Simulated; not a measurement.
# Calculated records

Lattice dynamics of Li2S (P6_3/mmc). The structure is hexagonal, space group P6_3/mmc (No. 194). Conventional cell: a = 3.817 Å, b = 3.817 Å, c = 6.943 Å, α = 90.00°, β = 90.00°, γ = 120.00°. Nearest to Li lie 1 Li at 2.19 Å and 4 S at 2.38 to 2.46 Å. Nearest to S lie 8 Li at 2.38 to 2.46 Å. Farther neighbours and most contacts between anions are not listed. The calculation used DFT LDA, scalar-relativistic, plane waves, PAW, with cutoff 420 eV, 6×6×4 k-mesh, fixed occupations in one of its runs. The space group after relaxation (within 0.01 Å) is P6_3/mmc. The volume per atom is 14.6 Å³ and the gap on the k-mesh is 2.77 eV. The highest optical mode at the zone centre (no LO-TO term) is 607 cm⁻¹. The top of the zone-centre spectrum with the field is 607 cm⁻¹. The lowest optical zone-centre mode is 147 cm⁻¹. The mean high-frequency dielectric constant is 4.07 and the mean static dielectric constant is 7.46. The largest Born charge (third of the trace) is -1.83 e and the imaginary modes at Γ (the only wavevector solved) are none. It took 3 runs, 4.7 min in all on 4 threads of Arm Neoverse N1, shared host (the runs of this entry). The structure is stable against zone-centre distortions, since no mode there is imaginary; runs at other wavevectors are not part of this account. Without the field, the optical modes at Γ span 147 to 607 cm⁻¹. These are harmonic frequencies at zero temperature: anharmonic shifts, linewidths and thermal expansion are left out.

```xyz
6
Lattice="3.8169 0.0000 0.0000 -1.9085 3.3056 0.0000 0.0000 0.0000 6.9425" Properties=species:S:1:pos:R:3 pbc="T T T"
Li    1.9085    1.1019    0.6410
Li    1.9085    1.1019    2.8303
Li    0.0000    2.2037    6.3016
Li    0.0000    2.2037    4.1123
S     0.0000    2.2037    1.7356
S     1.9085    1.1019    5.2069
```

[Logs are printed without paths, hosts, clocks, repeated set-up lines and the standing remarks that a program may print on its own settings, such as how far it seeks lower states.]

[Hosts, paths, dates, database ids (printed as entryN), source tags and the programs' standing remarks are cut or masked in the printed files.]
